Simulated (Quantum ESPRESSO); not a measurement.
# Angle-resolved view of the (110) face of bcc Rb (4-atom slab), part 3 of 5

Wanted: the bands by layer, the work function or ionisation potential, and valence spectra of the (110) face of bcc Rb (4-atom slab).

Quantum ESPRESSO 7.5; DFT, PBEsol, plane waves, ultrasoft GBRV pseudopotentials, scalar-relativistic.

So far, work function, upper face (eV): step 4 (planar potential and vacuum level) 2.28.

**5. Projected DOS and spectra**

projwfc.x splits the states by atom and shell, which the spectra need, since each shell has its own cross section.

File projwfc.in:

```
&projwfc
  prefix = 'pes'
  outdir = './tmp'
  filpdos = 'pes'
  ngauss = 0
  degauss = 0.01102
  DeltaE = 0.05
  Emin = -29.75
  Emax = 12.25
/
```

Launch:

```sh
> OMP_NUM_THREADS=1 mpirun -n 4 projwfc.x -in projwfc.in > projwfc.out
```

The log of the run:

```text
[banner, memory and clock lines left out]
Program PROJWFC v.7.5 starts

          URL

     ./tmp/pes.save/

     IMPORTANT: XC functional enforced from input :
     Exchange-correlation= PBESOL
                           (   1   4  10   8   0   0   0)
     Any further DFT definition will be discarded
     Please, verify this is what you really want

     negative rho (up, down):  2.731E-01 0.000E+00

     Gaussian broadening (read from input): ngauss,degauss=   0    0.011020

     Calling projwave ....
     one sub-group per band group will be used

     linear algebra parallelized on   4 procs

  Problem Sizes
  natomwfc =           40
  nx       =           20
  nbnd     =           36
  nkstot   =          100
  npwx     =         4520
  nkb      =           72

     Atomic states used for projection
     (read from pseudopotential files):

     state #   1: atom   1 (Rb ), wfc  1 (l=0 m= 1)
     state #   2: atom   1 (Rb ), wfc  2 (l=1 m= 1)
     state #   3: atom   1 (Rb ), wfc  2 (l=1 m= 2)
     state #   4: atom   1 (Rb ), wfc  2 (l=1 m= 3)
     state #   5: atom   1 (Rb ), wfc  3 (l=0 m= 1)
     state #   6: atom   1 (Rb ), wfc  4 (l=2 m= 1)
     state #   7: atom   1 (Rb ), wfc  4 (l=2 m= 2)
     state #   8: atom   1 (Rb ), wfc  4 (l=2 m= 3)
     state #   9: atom   1 (Rb ), wfc  4 (l=2 m= 4)
     state #  10: atom   1 (Rb ), wfc  4 (l=2 m= 5)
     state #  11: atom   2 (Rb ), wfc  1 (l=0 m= 1)
     state #  12: atom   2 (Rb ), wfc  2 (l=1 m= 1)
     state #  13: atom   2 (Rb ), wfc  2 (l=1 m= 2)
     state #  14: atom   2 (Rb ), wfc  2 (l=1 m= 3)
     state #  15: atom   2 (Rb ), wfc  3 (l=0 m= 1)
     state #  16: atom   2 (Rb ), wfc  4 (l=2 m= 1)
[...]
state #  33: atom   4 (Rb ), wfc  2 (l=1 m= 2)
     state #  34: atom   4 (Rb ), wfc  2 (l=1 m= 3)
     state #  35: atom   4 (Rb ), wfc  3 (l=0 m= 1)
     state #  36: atom   4 (Rb ), wfc  4 (l=2 m= 1)
     state #  37: atom   4 (Rb ), wfc  4 (l=2 m= 2)
     state #  38: atom   4 (Rb ), wfc  4 (l=2 m= 3)
     state #  39: atom   4 (Rb ), wfc  4 (l=2 m= 4)
     state #  40: atom   4 (Rb ), wfc  4 (l=2 m= 5)

 k =   0.0000000000  0.0000000000  0.0000000000
==== e(   1) =   -28.77974 eV ====
     psi = 0.491*[#   1]+0.491*[#  31]+0.005*[#   6]+0.005*[#  36]+0.001*[#   5]
          +0.001*[#  35]
    |psi|^2 = 1.000
==== e(   2) =   -28.77972 eV ====
     psi = 0.491*[#   1]+0.491*[#  31]+0.005*[#   6]+0.005*[#  36]+0.001*[#   5]
          +0.001*[#  35]
    |psi|^2 = 1.000
==== e(   3) =   -28.57819 eV ====
     psi = 0.493*[#  11]+0.493*[#  21]+0.004*[#  15]+0.004*[#  25]+0.001*[#  16]
          +0.001*[#  26]+0.001*[#   6]+0.001*[#  36]
    |psi|^2 = 1.000
==== e(   4) =   -28.57572 eV ====
     psi = 0.485*[#  11]+0.485*[#  21]+0.011*[#  16]+0.011*[#  26]+0.001*[#  20]
          +0.001*[#  30]+0.001*[#   5]+0.001*[#  35]
    |psi|^2 = 1.000
==== e(   5) =   -12.89274 eV ====
     psi = 0.489*[#   2]+0.489*[#  32]+0.009*[#  12]+0.009*[#  22]
    |psi|^2 = 1.000
==== e(   6) =   -12.89205 eV ====
     psi = 0.490*[#   2]+0.490*[#  32]+0.005*[#  12]+0.005*[#  22]+0.003*[#  15]
          +0.003*[#  25]
    |psi|^2 = 1.000
==== e(   7) =   -12.82624 eV ====
     psi = 0.332*[#   4]+0.332*[#  34]+0.166*[#   3]+0.166*[#  33]
    |psi|^2 = 1.000
==== e(   8) =   -12.82620 eV ====
     psi = 0.332*[#   4]+0.332*[#  34]+0.166*[#   3]+0.166*[#  33]
    |psi|^2 = 1.000
==== e(   9) =   -12.81499 eV ====
     psi = 0.333*[#   3]+0.333*[#  33]+0.167*[#   4]+0.167*[#  34]
    |psi|^2 = 1.000
==== e(  10) =   -12.81497 eV ====
     psi = 0.333*[#   3]+0.333*[#  33]+0.167*[#   4]+0.167*[#  34]
    |psi|^2 = 1.000
==== e(  11) =   -12.69548 eV ====
     psi = 0.485*[#  12]+0.485*[#  22]+0.009*[#   2]+0.009*[#  32]+0.002*[#   5]
          +0.002*[#  15]+0.002*[#  25]+0.002*[#  35]
    |psi|^2 = 1.000
==== e(  12) =   -12.64888 eV ====
     psi = 0.331*[#  14]+0.331*[#  24]+0.166*[#  13]+0.166*[#  23]
    |psi|^2 = 1.000
==== e(  13) =   -12.64212 eV ====
     psi = 0.490*[#  12]+0.490*[#  22]+0.006*[#   2]+0.006*[#  32]+0.001*[#  15]
          +0.001*[#  25]+0.001*[#   5]+0.001*[#  35]
    |psi|^2 = 1.000
==== e(  14) =   -12.63095 eV ====
     psi = 0.331*[#  14]+0.331*[#  24]+0.166*[#  13]+0.166*[#  23]
    |psi|^2 = 1.000
==== e(  15) =   -12.62179 eV ====
     psi = 0.333*[#  13]+0.333*[#  23]+0.167*[#  14]+0.167*[#  24]
    |psi|^2 = 1.000
==== e(  16) =   -12.62176 eV ====
     psi = 0.333*[#  13]+0.333*[#  23]+0.167*[#  14]+0.167*[#  24]
    |psi|^2 = 1.000
[...]
psi = 0.353*[#  15]+0.353*[#  25]+0.138*[#   5]+0.138*[#  35]+0.004*[#  11]
          +0.004*[#  21]+0.002*[#   1]+0.002*[#  31]
[...]
psi = 0.343*[#   5]+0.343*[#  35]+0.139*[#  15]+0.139*[#  25]+0.007*[#   6]
          +0.007*[#  36]+0.003*[#   1]+0.003*[#  31]+0.002*[#  12]+0.002*[#  22]
          +0.002*[#  16]+0.002*[#  26]
[...]
psi = 0.324*[#   5]+0.324*[#  35]+0.127*[#  15]+0.127*[#  25]+0.026*[#   6]
          +0.026*[#  36]+0.012*[#  16]+0.012*[#  26]+0.003*[#  12]+0.003*[#  22]
          +0.001*[#   1]+0.001*[#  31]
[...]
psi = 0.252*[#  15]+0.252*[#  25]+0.106*[#   5]+0.106*[#  35]+0.082*[#  16]
          +0.082*[#  26]+0.022*[#   6]+0.022*[#  36]
[...]
psi = 0.017*[#   6]+0.017*[#  36]+0.002*[#   5]+0.002*[#  35]
[...]
psi = 0.162*[#   6]+0.162*[#  36]+0.156*[#  16]+0.156*[#  26]+0.020*[#  15]
          +0.020*[#  25]+0.015*[#   5]+0.015*[#  35]+0.007*[#  11]+0.007*[#  21]
          +0.004*[#   1]+0.004*[#  31]
[...]
psi = 0.252*[#   6]+0.252*[#  36]+0.040*[#  16]+0.040*[#  26]+0.010*[#   5]
          +0.010*[#  35]+0.003*[#  15]+0.003*[#  25]+0.003*[#   1]+0.003*[#  31]
          +0.002*[#  12]+0.002*[#  22]+0.001*[#  11]+0.001*[#  21]
[...]
psi = 0.073*[#   6]+0.073*[#  36]+0.061*[#  16]+0.061*[#  26]+0.012*[#   5]
          +0.012*[#  35]+0.004*[#  15]+0.004*[#  25]+0.001*[#   1]+0.001*[#  31]

[...]
psi = 0.193*[#  16]+0.193*[#  26]+0.149*[#   6]+0.149*[#  36]+0.018*[#  15]
          +0.018*[#  25]+0.002*[#  11]+0.002*[#  21]+0.002*[#  12]+0.002*[#  22]

[...]
psi = 0.283*[#  19]+0.283*[#  29]+0.157*[#   9]+0.157*[#  39]+0.035*[#  20]
          +0.035*[#  30]+0.020*[#  10]+0.020*[#  40]
[...]
+0.043*[#  40]+0.012*[#  20]+0.012*[#  30]
[...]
+0.035*[#  40]+0.020*[#  20]+0.020*[#  30]
[...]
+0.011*[#  35]+0.002*[#  20]+0.002*[#  30]+0.001*[#  15]+0.001*[#  25]

[...]
+0.002*[#  18]+0.002*[#  28]+0.001*[#   9]+0.001*[#  39]
[...]
+0.002*[#  16]+0.002*[#  26]
[...]
+0.001*[#   8]+0.001*[#  17]+0.001*[#  27]+0.001*[#  38]
[...]
+0.002*[#  17]+0.002*[#  27]
[...]
+0.001*[#  25]+0.001*[#   9]
[...]
+0.003*[#  36]
[...]
+0.003*[#  36]
[...]
+0.002*[#  35]+0.002*[#  36]
[...]
k =   0.0000000000  0.1515228884  0.0000000000
[...]
+0.001*[#  36]
[...]
+0.001*[#  35]
[...]
+0.002*[#  25]
[...]
+0.001*[#   5]+0.001*[#  35]
[...]
+0.001*[#  19]+0.001*[#  29]
[...]
+0.001*[#  25]+0.001*[#  32]
[...]
+0.001*[#   4]+0.001*[#  34]+0.001*[#   8]+0.001*[#  38]
[...]
+0.001*[#  29]
[...]
+0.001*[#  24]+0.001*[#  31]
[...]
+0.001*[#  31]
[...]
+0.001*[#  32]
[...]
+0.001*[#   2]+0.001*[#  32]
[...]
+0.001*[#  34]
[...]
+0.002*[#  37]+0.002*[#  40]+0.001*[#  15]+0.001*[#  25]
[...]
+0.001*[#  19]+0.001*[#  29]+0.001*[#  12]+0.001*[#  22]
[...]
k =   0.0000000000  0.2272843325  0.0000000000
[...]
+0.001*[#   8]+0.001*[#  38]
[...]
psi = 0.497*[#   3]+0.497*[#  33]
[...]
psi = 0.498*[#   3]+0.498*[#  33]
[...]
+0.003*[#  19]+0.003*[#  29]+0.001*[#  15]+0.001*[#  25]
[...]
+0.002*[#   4]+0.002*[#  34]+0.001*[#   8]+0.001*[#  38]
[...]
+0.002*[#  14]+0.002*[#  24]+0.002*[#   9]+0.002*[#  39]
[...]
+0.003*[#   2]+0.003*[#  32]
[...]
+0.002*[#  15]+0.002*[#  25]
[...]
+0.001*[#   5]+0.001*[#  35]+0.001*[#  14]+0.001*[#  24]
[...]
+0.003*[#  19]+0.003*[#  29]+0.002*[#  20]+0.002*[#  30]
[...]
+0.003*[#   9]+0.003*[#  39]+0.003*[#   5]+0.003*[#  35]
[...]
+0.002*[#  19]+0.002*[#  29]+0.002*[#   6]+0.002*[#  36]
[...]
k =   0.0000000000  0.3030457767  0.0000000000
[...]
k =   0.0000000000  0.3788072209  0.0000000000
[...]
k =   0.0000000000  0.4545686651  0.0000000000
[...]
k =   0.0000000000 -0.5303301092  0.0000000000
[...]
k =   0.0714285714  0.1010152336  0.0000000000
[...]
psi = 0.492*[#   1]+0.492*[#  31]+0.004*[#   6]+0.004*[#  36]
[...]
psi = 0.492*[#   1]+0.492*[#  31]+0.004*[#   6]+0.004*[#  36]
[...]
k =   0.0714285714  0.1767766778  0.0000000000
[...]
+0.001*[#   4]+0.001*[#  34]
[...]
+0.001*[#   2]+0.001*[#  32]
[...]
+0.002*[#  12]+0.002*[#  22]+0.002*[#   4]+0.002*[#  34]
[...]
+0.001*[#   
[... cut ...]
[#  37]+0.021*[#  18]+0.021*[#  28]
[...]
+0.002*[#   8]+0.002*[#  38]
[...]
+0.001*[#  20]+0.001*[#  30]
[...]
+0.001*[#  10]+0.001*[#  40]
[...]
+0.001*[#   9]+0.001*[#  39]
[...]
+0.001*[#   1]+0.001*[#  15]+0.001*[#  25]+0.001*[#  31]
[...]
+0.002*[#  21]+0.002*[#  29]+0.002*[#   8]+0.002*[#  38]
[...]
k =  -0.5000000000 -0.7071066353  0.0000000000
[...]
psi = 0.494*[#   2]+0.494*[#  32]+0.005*[#  12]+0.005*[#  22]
[...]
psi = 0.330*[#  14]+0.330*[#  24]+0.165*[#  13]+0.165*[#  23]
[...]
psi = 0.494*[#  12]+0.494*[#  22]+0.003*[#   2]+0.003*[#  32]
[...]
+0.001*[#   3]+0.001*[#  33]+0.001*[#  14]+0.001*[#  24]
[...]
+0.001*[#  13]+0.001*[#  23]
[...]
+0.013*[#  19]+0.013*[#  29]+0.003*[#  12]+0.003*[#  22]
[...]
+0.001*[#  35]
[...]
+0.006*[#  20]+0.006*[#  30]+0.002*[#   9]+0.002*[#  39]
[...]
+0.002*[#  11]+0.002*[#  21]+0.001*[#  10]+0.001*[#  40]
[...]
+0.003*[#  29]
[...]
psi = 0.001*[#  16]+0.001*[#  26]+0.001*[#   6]+0.001*[#  36]
[...]
psi = 0.021*[#   7]+0.021*[#  37]+0.011*[#   8]+0.011*[#  38]
[...]
+0.005*[#  39]
[...]
k =  -0.5000000000 -0.6313451912  0.0000000000
[...]
+0.004*[#  30]+0.003*[#  15]+0.003*[#  25]
[...]
+0.001*[#  26]
[...]
+0.001*[#  17]+0.001*[#  27]+0.001*[#  39]
[...]
psi = 0.494*[#   2]+0.494*[#  32]+0.004*[#  12]+0.004*[#  22]
[...]
+0.002*[#  30]
[...]
+0.001*[#  28]+0.001*[#  10]+0.001*[#  40]
[...]
+0.001*[#   8]+0.001*[#  38]
[...]
+0.001*[#  27]
[...]
+0.003*[#  22]+0.001*[#  20]+0.001*[#  30]
[...]
+0.111*[#  22]+0.002*[#   2]+0.002*[#  32]
    |psi|^2 = 1.000
==== e(  16) =   -12.63611 eV ====
     psi = 0.490*[#  12]+0.490*[#  22]+0.003*[#   2]+0.003*[#  32]+0.002*[#  14]
          +0.002*[#  24]+0.001*[#  13]+0.001*[#  23]
    |psi|^2 = 1.000
==== e(  17) =     0.51484 eV ====
     psi = 0.126*[#  15]+0.126*[#  25]+0.109*[#  20]+0.109*[#  30]+0.050*[#   5]
[...]
+0.002*[#  11]+0.002*[#  21]+0.001*[#  17]+0.001*[#  27]
    |psi|^2 = 0.912
==== e(  18) =     0.82221 eV ====
     psi = 0.107*[#  10]+0.107*[#  40]+0.095*[#   5]+0.095*[#  35]+0.062*[#  17]
[...]
+0.002*[#  22]+0.001*[#   3]+0.001*[#  33]
    |psi|^2 = 0.924
==== e(  19) =     1.20241 eV ====
     psi = 0.131*[#  10]+0.131*[#  40]+0.106*[#  17]+0.106*[#  27]+0.048*[#  18]
[...]
+0.001*[#  14]+0.001*[#  24]+0.002*[#  36]
    |psi|^2 = 0.830
==== e(  20) =     1.23600 eV ====
     psi = 0.132*[#  20]+0.132*[#  30]+0.045*[#  17]+0.045*[#  27]+0.032*[#   9]
[...]
+0.001*[#  22]
    |psi|^2 = 0.660
==== e(  21) =     1.33774 eV ====
     psi = 0.147*[#  10]+0.147*[#  40]+0.118*[#  17]+0.118*[#  27]+0.061*[#  18]
[...]
+0.017*[#  20]+0.017*[#  30]+0.010*[#  16]+0.010*[#  26]+0.006*[#   5]
          +0.006*[#  35]+0.006*[#   6]+0.006*[#  36]+0.002*[#  19]+0.002*[#  29]
          +0.002*[#  13]+0.002*[#  23]+0.001*[#   4]+0.001*[#  34]+0.001*[#  14]
          +0.001*[#  24]
    |psi|^2 = 0.877
==== e(  22) =     1.48960 eV ====
     psi = 0.290*[#  20]+0.290*[#  30]+0.057*[#  10]+0.057*[#  40]+0.051*[#  16]
          +0.051*[#  26]+0.028*[#  19]+0.028*[#  29]+0.027*[#   6]+0.027*[#  36]
          +0.014*[#   9]+0.014*[#  39]+0.005*[#  17]+0.005*[#  27]+0.003*[#  15]
          +0.003*[#  25]+0.002*[#   8]+0.002*[#  18]+0.002*[#  28]+0.002*[#  38]

    |psi|^2 = 0.963
==== e(  23) =     1.51911 eV ====
     psi = 0.161*[#  10]+0.161*[#  40]+0.155*[#  17]+0.155*[#  27]+0.070*[#  20]
          +0.070*[#  30]+0.061*[#  18]+0.061*[#  28]+0.010*[#   7]+0.010*[#  37]
          +0.008*[#   9]+0.008*[#  39]+0.008*[#   5]+0.008*[#  35]+0.005*[#   8]
          +0.005*[#  38]+0.0
```

It took 4.9 s on 4 MPI ranks of Intel Xeon 6975P-C (Granite Rapids), shared host; 18 s of CPU time.

This step gave:

```
zero of energy                                 : Fermi level
share of occupied states in no projected shell : 0.0032 of the occupied states in the window
DOS at the Fermi level                         : 3.804 states/eV/cell
```

The DOS has structure finer than the step of the table below, so its rows give means over 1 eV, whole bins alone (the curve runs from -29.5 to 3.35 eV). Peaks (eV: height): total -29.0: 18.9, -13.1: 56.5, 2.7: 11.5; Rb 4p -13.1: 55.7; Rb 5s -0.2: 2.27; Rb 4d 1.3: 7.42, 1.8: 7.62, 2.6: 8.86; Rb 5p* 0.9: 1.59.

* holds the states left over by the projection beside any projected weight of its own. The DOS by E, zero at the Fermi level; means over each step; values in states/eV/cell:

```
E (eV)    total    Rb 4p   Rb 5s    Rb 4d   Rb 5p*   Rb 4s
   -28   0.0202        0  8.5e-5   3.9e-4        0  0.0197
   -27        0        0       0        0        0       0
   -26        0        0       0        0        0       0
   -25        0        0       0        0        0       0
   -24        0        0       0        0        0       0
   -23        0        0       0        0        0       0
   -22        0        0       0        0        0       0
   -21        0        0       0        0        0       0
   -20        0        0       0        0        0       0
   -19        0        0       0        0        0       0
   -18        0        0       0        0        0       0
   -17        0        0       0        0        0       0
   -16        0        0       0        0        0       0
   -15        0        0       0        0        0       0
   -14   0.0121   0.0120  2.6e-5   1.2e-4        0       0
   -13     24.0     23.7  0.0463    0.260        0       0
   -12  0.00640  0.00633  7.8e-6   5.8e-5        0       0
   -11        0        0       0        0        0       0
   -10        0        0       0        0        0       0
    -9        0        0       0        0        0       0
    -8        0        0       0        0        0       0
    -7        0        0       0        0        0       0
    -6        0        0       0        0        0       0
    -5        0        0       0        0        0       0
    -4        0        0       0        0        0       0
    -3        0        0       0        0        0       0
    -2    0.354        0   0.346  0.00462  0.00299       0
    -1     2.01        0    1.75    0.213   0.0529       0
     0     3.65        0    1.93     1.46    0.263       0
     1     6.80        0   0.586     5.11     1.10       0
     2     8.30        0   0.344     6.96    0.994       0
```

This run's widths, added to any smearing of the DOS itself: Gaussian 0.15 eV, Lorentzian 0.05 eV plus 0.03 an eV of depth. The intensity by binding energy, zero at the Fermi level; values in % of the maximum within 13 eV:

```
binding energy (eV)  21.2 eV  40.8 eV  1486.7 eV  5414.7 eV  5950 eV
                  0     61.6    0.283      0.413      0.791    0.851
                  2     2.65   0.0812      0.125      0.213    0.226
                  4   0.0905   0.0847     0.0928      0.107    0.109
                  6   0.0338    0.138      0.147      0.162    0.164
                  8   0.0177    0.268      0.278      0.296    0.298
                 10   0.0109    0.734      0.748      0.770    0.773
                 12        -     6.27       6.67       6.72     6.72
                 14        -     7.99       7.14       7.12     7.13
                 16        -    0.797      0.784      0.828    0.835
                 18        -    0.285      0.319      0.384    0.393
                 20        -    0.148      0.214      0.311    0.326
                 22        -   0.0955      0.212      0.374    0.398
                 24        -   0.0767      0.311      0.630    0.678
                 26        -   0.0951      0.759       1.66     1.79
                 28        -    0.476       6.26       14.1     15.2
```

Maxima picked by a test of local sharpness, so broad peaks and shoulders can be missing; peaks within 0.45 eV of a curve's cut are left out. Valence peaks, by row:

```
photon energy (eV)  binding energy (eV)  height (% of the maximum within 13 eV)  main shell  its share (%)
              21.2               0.1257                                     100       Rb 4d           72.9
              40.8                13.08                                   106.2       Rb 4p          99.95
              1487                28.93                                   26.93       Rb 4s          99.86
              1487                13.03                                   100.9       Rb 4p          99.95
              5415                28.93                                   60.32       Rb 4s          99.93
              5415                13.03                                   100.7       Rb 4p          99.91
              5950                28.93                                   65.29       Rb 4s          99.94
              5950                13.03                                   100.7       Rb 4p           99.9
```

The spectra weight each projected shell by its atomic cross section (Dirac–Hartree–Slater) and angular factor, for linear light with the analyser at 10° from the polarisation. Broadening, on top of any smearing of the DOS itself: a Gaussian of 0.15 eV and a Lorentzian of 0.05 eV plus 0.03 times the binding energy (full widths), Fermi edge at 300 K. Each atom is damped by exp[−depth/(λ cos θ)], θ = 45° from the normal, λ from the universal curve. Curves are cut 10 eV under the photon energy, above any shell that the free atom's threshold puts out of reach, or at the lower edge of the window: 11.2 eV at 21.2 eV, 29.5 eV at 40.8 eV, 29.5 eV at 1486.7 eV, 29.5 eV at 5414.7 eV and 29.5 eV at 5950 eV. A star in tables and legends marks shells that hold the states left over by the projection (0.3 % of the filled ones), a stand-in for orbitals that the files don't project on. Dipole terms alone, which is rough above 3 keV; no background, satellites or final-state effects.

Share of each shell in the spectrum's area (%), by photon energy:

```
 shell  21.2 eV  40.8 eV  1486.7 eV  5414.7 eV  5950 eV
 Rb 4s      0.0      2.5       25.8       43.6     45.5
 Rb 5s     39.0      0.4        0.7        1.2      1.3
 Rb 4p      0.0     96.9       73.4       55.2     53.2
Rb 5p*      4.7      0.0        0.0        0.0      0.0
 Rb 4d     56.3      0.1        0.0        0.0      0.0
```

Cross sections used, in Mb an electron:

```
 shell  21.2 eV  40.8 eV  1486.7 eV  5414.7 eV  5950 eV
 Rb 4s        -    0.043     0.0017     1.3e-4   1.1e-4
 Rb 5s    0.019    0.013     9.0e-5     7.0e-6   5.7e-6
 Rb 4p        -     0.44     0.0014     5.6e-5   4.3e-5
Rb 5p*    0.049   0.0066     3.9e-5     1.6e-6   1.2e-6
 Rb 4d     0.22    0.018     2.2e-5     2.3e-7   1.6e-7
```

At the Fermi level the DOS is 3.80 states/eV a cell, and on the broadened curves Rb 5s holds 55 % of the total there.

(Continued in part 4 of 5.)

[Logs are printed without paths, hosts, clocks, repeated set-up lines and the standing remarks that a program may print on its own settings, such as how far it seeks lower states.]

[Hosts, paths, dates, database ids (printed as entryN), source tags and the programs' standing remarks are cut or masked in the printed files.]

[Maps of the electrostatic potential energy from the unnamed code leave out the sawtooth potential of an applied field or a dipole correction, so their vacuum need not be flat; work functions include it.]
